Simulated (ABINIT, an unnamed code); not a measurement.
# Do two plane-wave codes agree on B2O3 (Cmc2_1)?, part 2 of 3

Wanted: a cross-check of GW on B2O3 (Cmc2_1) between programs and kinds of potentials.

ABINIT 10.8.3 and the unnamed code; LDA and many-body steps on it, plane waves. Known limits of the many-body steps: not at the basis limit; coarse k mesh.

So far. Step 3 (Screening, 3×3×2 mesh, 73 bands, screening to 114.3 eV): Local fields lower ε∞ by 5 %. On a Γ-centred mesh this coarse the value itself is usually too large, while a short band sum pulls it down. Step 4 (ABINIT, norm-conserving, Godby-Needs plasmon pole): The gap on the mesh goes from 8.48 eV to 11.30 eV, a correction of +2.82 eV.

**6. ABINIT, norm-conserving, contour deformation**

This step: G0W0 on LDA, plane waves, norm-conserving pseudopotentials.

File run.abi:

```
acell 3*1.0 Angstrom
rprim 
  3.908652957500 -2.309224812200 0.000000000000
  3.908652957500 2.309224812200 0.000000000000
  0.000000000000 0.000000000000 4.133428500000
ntypat 2
znucl 5 8
natom 10
typat 1 1 1 1 2 2 2 2 2 2
xred 
  0.324448730000 0.005559930000 0.432205470000
  0.675551270000 0.994440070000 0.932205470000
  0.005559930000 0.324448730000 0.932205470000
  0.994440070000 0.675551270000 0.432205470000
  0.245118930000 0.754881070000 0.499814370000
  0.754881070000 0.245118930000 0.999814370000
  0.660523020000 0.921122190000 0.581586350000
  0.339476980000 0.078877810000 0.081586350000
  0.921122190000 0.660523020000 0.081586350000
  0.078877810000 0.339476980000 0.581586350000
pp_dirpath "pseudos"
pseudos "B.upf, O.upf"
ecut 36
ngkpt 3 3 2
nshiftk 1
shiftk 0 0 0
kptopt 1
chksymbreak 0
istwfk *1
occopt 1
irdwfk 1
optdriver 4
nband 73
gwcalctyp 2
ecutsigx 36
symsigma 1
nkptgw 2
kptgw 
  0.0000000000 0.0000000000 0.5000000000
  0.0000000000 0.0000000000 0.0000000000
bdgw 
  23 26
  23 26
ecuteps 4.2
irdscr 1
indata_prefix "in"
outdata_prefix "out"
tmpdata_prefix "tmp"
```

The run is started by

```sh
$ OMP_NUM_THREADS=1 mpirun -n 4 abinit run.abi > log
```

What it wrote:

```text
.Version 10.8.3 of ABINIT. v10.8.2 released Aug 2026.

 Symmetries : space group Cm c 2_1 (# 36); Bravais oC (1-face-center ortho.)
[... echo of the input left out ...]
== DATASET  1 ==================================================================
-   mpi_nproc: 4, omp_nthreads: 1 (-1 if OMP is not activated)

--- !DatasetInfo
iteration_state: {dtset: 1, }
dimensions: {natom: 10, nkpt: 8, mband: 73, nsppol: 1, nspinor: 1, nspden: 1, mpw: 5220, }
cutoff_energies: {ecut:  36.0, pawecutdg:  -1.0, }
electrons: {nelect:   4.80000000E+01, charge:   0.00000000E+00, occopt:   1.00000000E+00, tsmear:   1.00000000E-02, }

 SIGMA: Calculation of the GW corrections

 Based on a program developped by R.W. Godby, V. Olevano, G. Onida, and L. Reining.
 Incorporated in ABINIT by V. Olevano, G.-M. Rignanese, and M. Torrent.
.Using double precision arithmetic ; gwpc =  8

[... cell and pseudopotentials left out ...]
--------------------------------------------------------------------------------

 ==== K-mesh for the wavefunctions ====
 Number of points in the irreducible wedge :     8
[... list of points left out ...]
 Together with  4 symmetry operations and time-reversal symmetry
 yields    18 points in the full Brillouin Zone.

 ==== Q-mesh for screening function ====
 Number of points in the irreducible wedge :     8
[... list of points left out ...]
 Together with  4 symmetry operations and time-reversal symmetry
 yields    18 points in the full Brillouin Zone.

 vcoul_init : cutoff-mode = AUXILIARY_FUNCTION
 q-points for optical limit:   1
     1)      0.000010    0.000020    0.000030
 setmesh: FFT mesh size selected  =    54x   54x   48
          total number of points  =       139968

 Number of electrons calculated from density =   48.0000; Expected =   48.0000
[...]
number of omega for Sigma on real axis              0
 max omega for Sigma on real axis  [eV]           0.00
 zcut for avoiding poles [eV]                     0.10

 EPSILON^-1 parameters (SCR file):
 dimension of the eps^-1 matrix on file            201
 dimension of the eps^-1 matrix used               201
 number of plane-waves for wavefunctions          5217
 number of bands                                    73
 number of q-points in IBZ                           8
 number of frequencies                              24
 number of real frequencies                         16
 number of imag frequencies                          8

 matrix elements of self-energy operator (all in [eV])

 Perturbative Calculation

--- !SelfEnergy_ee
iteration_state: {dtset: 1, }
kpoint     : [   0.000,    0.000,    0.500, ]
spin       : 1
KS_gap     :    8.902
QP_gap     :   12.295
Delta_QP_KS:    3.392
data: !SigmaeeData |
     Band     E0 <VxcDFT>   SigX SigC(E0)      Z dSigC/dE  Sig(E)    E-E0       E
       23   2.829 -20.333 -26.297   4.846   0.818  -0.222 -21.248  -0.915   1.915
       23   0.000   0.000   0.000   0.000   0.000   0.000   0.000   0.000   0.000
       24   2.829 -20.333 -26.297   4.846   0.818  -0.222 -21.248  -0.915   1.915
[...]
--- !SelfEnergy_ee
iteration_state: {dtset: 1, }
kpoint     : [   0.000,    0.000,    0.000, ]
spin       : 1
KS_gap     :    8.726
QP_gap     :   11.537
Delta_QP_KS:    2.811
data: !SigmaeeData |
     Band     E0 <VxcDFT>   SigX SigC(E0)      Z dSigC/dE  Sig(E)    E-E0       E
[...]
26  11.836 -13.185  -6.755  -3.444   0.860  -0.162 -10.615   2.570  14.406
       26   0.000   0.000   0.000   0.000   0.000   0.000   0.000   0.000   0.000

== END DATASET(S) ==============================================================
================================================================================

 -outvars: echo values of variables after computation  --------
           etotal      0.0000000000E+00
            nband          73
             nkpt           8
          spgroup          36
 [... the other variables as echoed above ...]

 Calculation completed.
```

On 4 MPI ranks of Intel Xeon 6975P-C (Granite Rapids), shared host.

Numbers from this step:

```yaml
g0w0_gap_on_the_points_computed: 11.32 eV
starting_gap_on_the_mesh: 8.480 eV
k_of_the_valence_top: 0, 0, 0.5
k_of_the_conduction_bottom: 0, 0, 0
z_at_the_valence_top: 0.818
z_at_the_conduction_bottom: 0.865
least_direct_g0w0_gap_on_the_computed_points: 11.54 eV
```

Against G0W0 in ABINIT (3×3×2 mesh, 73 bands, screening to 114.3 eV, Godby-Needs plasmon pole), the gap moves by +0.011 eV.

**7. The unnamed code, norm-conserving, Godby-Needs plasmon pole**

This step: unnamed code; G0W0 on LDA, plane waves, norm-conserving pseudopotentials.

G0W0 replaces the xc potential by the self-energy, built once from these orbitals. Only a window of levels is corrected, while the sums run over the empty bands that the input names.

File input.yaml:

```yaml
crystal:
  lattice:
    - [3.9086529575, -2.3092248122, 0.0]
    - [3.9086529575, 2.3092248122, 0.0]
    - [0.0, 0.0, 4.1334285]
  atoms:
    - { symbol: B, position: [0.32444873, 0.00555993, 0.43220547] }
    - { symbol: B, position: [0.67555127, 0.99444007, 0.93220547] }
    - { symbol: B, position: [0.00555993, 0.32444873, 0.93220547] }
    - { symbol: B, position: [0.99444007, 0.67555127, 0.43220547] }
    - { symbol: O, position: [0.24511893, 0.75488107, 0.49981437] }
    - { symbol: O, position: [0.75488107, 0.24511893, 0.99981437] }
    - { symbol: O, position: [0.66052302, 0.92112219, 0.58158635] }
    - { symbol: O, position: [0.33947698, 0.07887781, 0.08158635] }
    - { symbol: O, position: [0.92112219, 0.66052302, 0.08158635] }
    - { symbol: O, position: [0.07887781, 0.33947698, 0.58158635] }
kpoints:
  mp_grid: { grid: [3, 3, 2] }
hamiltonian:
  xc: lda
  pseudopotentials: { kind: nc, accuracy: standard }
scf:
  occupations: { method: fixed }
gw:
  n_empty_bands: 49
  ecut_chi: 114.29
  qp_bands: [v2, c2]
  qp_kpoints: [[0.0, 0.0, 0.5], [0.0, 0.0, 0.0]]
  screening: { model: godby_needs }
  pair_densities: pseudo
  plasmon_pole_fit_frequency: 29.7825
basis:
  ecutwfc: 979.61
```

The run is started by

```sh
$ dft run input.yaml --threads 4 --pin off --max-ram 7372MiB --backend cpu --events-out ev --progress --plain --runs-dir out
```

What it wrote:

```text
Warning: basis.ecutwfc = 979.61 eV is below the records' recommended 1142.878222 eV, and the density's cutoff is lower with it unless basis.ecutrho_ratio is high enough to keep the records' density cutoff: compare with a run at a higher cutoff
Engine: dft, x86_64-unknown-linux-gnu
Pseudopotentials: kind: nc
Pseudopotential: B, nc, valence charge 3, recommended cutoff 1034.032677 eV (normal), B.nc.paw (PseudoDojo's, or run here from an input of PseudoDojo's; its table is named by hamiltonian.pseudopotentials.accuracy)
Pseudopotential: O, nc, valence charge 6, recommended cutoff 1142.878222 eV (normal), O.nc.paw (PseudoDojo's, or run here from an input of PseudoDojo's; its table is named by hamiltonian.pseudopotentials.accuracy)
Functional definition: SPW92
  exchange = slater_x
  correlation = pw_c
Crystal: 10 atoms, lattice volume = 74.616 Å³
Basis set: ecut = 979.61 eV, 5217 PW (Γ)
Bands: 34, of which v1, the nominal top of the filled ones, is band 24 counted from 1 (23 counted from 0)
Symmetry: 4 space group operations
Space group: Cmc21 (ITA 36), of the structure as read, at distance tolerance 4.2e-5 Å
k-points: 8 of 18
Non-local potential: B, projectors of the file, l = 0: 2, l = 1: 2
Non-local potential: O, projectors of the file, l = 0: 2, l = 1: 2, l = 2: 1
Initial density: superposition of atomic densities (chi_scale 0.1, normalization cell, long waves kept (reshape's long-wave potential 0.03 eV rms))
Initial wavefunctions: pseudopotential atomic-orbital guess
Functional: x = slater, c = lda
SCF iter   1: F=—  HF=-3032.632360 eV  |F-HF|=—  |Δ(HF+E_count)|=         —  Δρ=1.40e-1  dr2=1.05e1  ethr=3.10e-3  ⟨swp⟩=5.0  Hψ=1110  notcnv=0  defer=62
preconditioner: auto → Resta (q_TF=auto, 2.535 Å⁻¹)  ε∞=3.2  [insulator: Δε(μ)=9.838 eV  Ē_g=20.084 eV  n_scr=20 (ndim 8)  ℏωp=29.8 eV  f_vac=0.007  ε∞_Penn≈3.2]
SCF iter   2: F=—  HF=-3029.391966 eV  |F-HF|=—  |Δ(HF+E_count)|=    3.24e0  Δρ=5.12e-2  dr2=1.03e0  ethr=3.10e-3  ⟨swp⟩=2.9  Hψ=575  notcnv=0  defer=61
SCF iter   3: F=—  HF=-3029.089537 eV  |F-HF|=—  |Δ(HF+E_count)|=   3.02e-1  Δρ=2.07e-2  dr2=1.94e-1  ethr=2.14e-3  ⟨swp⟩=3.0  Hψ=310  notcnv=0  defer=63
SCF iter   4: F=—  HF=-3029.031131 eV  |F-HF|=—  |Δ(HF+E_count)|=   5.84e-2  Δρ=2.55e-3  dr2=2.10e-3  ethr=4.03e-4  ⟨swp⟩=3.6  Hψ=453  notcnv=0  defer=62
SCF iter   5: F=—  HF=-3029.031531 eV  |F-HF|=—  |Δ(HF+E_count)|=   4.00e-4  Δρ=9.91e-4  dr2=4.27e-4  ethr=4.37e-6  ⟨swp⟩=2.0  Hψ=439  notcnv=0  defer=64
SCF iter   6: F=—  HF=-3029.031542 eV  |F-HF|=—  |Δ(HF+E_count)|=   1.10e-5  Δρ=2.42e-4  dr2=2.46e-5  ethr=8.89e-7  ⟨swp⟩=2.0  Hψ=428  notcnv=0  defer=62
SCF iter   7: F=—  HF=-3029.031536 eV  |F-HF|=—  |Δ(HF+E_count)|=   5.91e-6  Δρ=3.14e-5  dr2=7.93e-7  ethr=5.13e-8  ⟨swp⟩=2.0  Hψ=428  notcnv=0  defer=60
SCF iter   8: F=-3029.031536 eV  HF=-3029.031536 eV  |F-HF|=1.14e-9  |Δ(HF+E_count)|=   2.24e-7  Δρ=8.63e-6  dr2=5.41e-8  ethr=2.08e-10  ⟨swp⟩=13.0  Hψ=1498  notcnv=0
SCF 1 converged in 8 iterations: F = -3029.031536 eV  dr2 = 5.41e-8
NSCF: frozen V_eff on 8 k-points
G₀W₀ screening: q 1/8
[... further progress lines ...]
NSCF: frozen V_eff on 1 k-points
NSCF: frozen V_eff on 1 k-points
[...]
SCF converged after 8 iterations
Free energy (F): -3029.031536 eV
Harris-Foulkes:  -3029.031536 eV  (|F-HF|=1.14e-9)
Internal energy: -3029.031536 eV  (E = F + TS)
E sigma→0 (E₀):  -3029.031536 eV
Fermi energy:    5.554570 eV
--- Per-component energies (eV) ---
  E_band       = -120.349033
  E_kinetic    = 2074.427047
  E_local      = -2444.120823  (includes V_loc(G=0)·N_el)
  E_nonlocal   = -459.723595
  E_hartree    = 819.812841
  E_xc         = -816.283239
  E_vxc        = -930.552779  (∫ρ·V_xc dr)
  E_ewald      = -2203.143767
  E_smearing   = -0.000000  (= −TS)
  E_closure    = -0.000000  (closes the sum)
  Σ components = -3029.031536   (vs F -3029.031536, Δ=0.00e0)
--- Band table (eV; the first three rows and the last of 8) ---
  k-point 0: bands = [... 20 lower, 4.1544, 4.9410, 5.2813, 5.3093, 14.0346, 14.5610, 15.0955, 15.9247, ... 6 higher]
  k-point 1: bands = [... 20 lower, 4.7604, 4.7604, 5.5546, 5.5546, 14.4562, 14.4562, 16.0840, 16.0840, ... 6 higher]
  k-point 2: bands = [... 20 lower, 4.1553, 4.8797, 5.0324, 5.3819, 14.8384, 15.0163, 15.0706, 16.0750, ... 6 higher]
  k-point 7: bands = [... 20 lower, 4.4613, 4.4613, 5.1801, 5.1801, 14.8463, 14.8463, 15.4401, 15.4401, ... 6 higher]
--- G₀W₀: ω_p = 29.7825 eV, 18 q-points, 49 empty bands' worth ---
  eigenvalues of the whole cell's RPA ε∞ on this k-mesh (on a slab, of 1 + 4πα/V) = 2.8670, 2.9022, 3.0087; static W/v taken at q = 0 is 0.342436
  GN-PPA: 100530/752383 pairs with Re ω̃² < 0 across q-mesh
  bands read: the sum over 73 bands ends inside a degenerate multiplet in 4 slots, whose members it reads at an even weight; the widest, k=1: bands 73 to 74 (counted from 1) at 1/2 each
    ik  band        ε_KS         Σx   Σc(E_QP)       V_xc       Z   E_QP_lin       E_QP  E_QP is
     0    23      5.2813   -26.0405     5.1533   -19.7487  0.8246     4.1365     4.1428  root
     0    24      5.3093   -26.0792     4.9399   -20.0862  0.8248     4.2510     4.2562  root
     0    25     14.0346    -7.3647    -3.7494   -12.9464  0.8672    15.8790    15.8668  root
     0    26     14.5610    -6.7557    -3.9592   -13.1850  0.8636    17.0543    17.0311  root
     1    23      5.5546   -26.5906     5.1947   -20.3330  0.8236     4.4862     4.4917  root
     1    24      5.5546   -26.5906     5.1947   -20.3330  0.8236     4.4862     4.4917  root
     1    25     14.4562    -7.5024    -4.2215   -14.1033  0.8590    16.8579    16.8355  root
     1    26     14.4562    -7.5024    -4.2215   -14.1033  0.8590    16.8579    16.8355  root
```

Wall time 5.5 s (4 threads); peak memory 0.72 GiB.

This step gave:

| Item | Value |
| --- | --- |
| G0W0 gap on the points computed | 11.38 eV |
| starting gap on the mesh | 8.480 eV |
| Z at the valence top | 0.8236 |
| Z at the conduction bottom | 0.8672 |
| k of the valence top | 0, 0, -0.5 |
| k of the conduction bottom | 0, 0, 0 |
| gap by the linearised equation | 11.39 eV |

Against G0W0 in ABINIT (3×3×2 mesh, 73 bands, screening to 114.3 eV, Godby-Needs plasmon pole), the gap moves by +0.070 eV.

[end of part 2 of 3]

[Paths, hosts, dates, memory and timing lines, banners, echoed tables and standing remarks are left out of the program output.]

[Logs are printed without paths, hosts, clocks, repeated set-up lines and the standing remarks that a program may print on its own settings, such as how far it seeks lower states.]

[Runs of the session that timed out or met a known fault of the program may be left out.]

[Hosts, paths, dates, database ids (printed as entryN), source tags and the programs' standing remarks are cut or masked in the printed files.]

[G0W0 gaps are taken among the corrected bands and points alone; a level outside them can change the order at an edge.]

[Where the unnamed code stands beside ABINIT at settings called matched, ABINIT's density can come from a denser mesh and the files from another edition; pairs whose starting gaps differed by over 0.03 eV were left out, so agreement reads better than it is.]
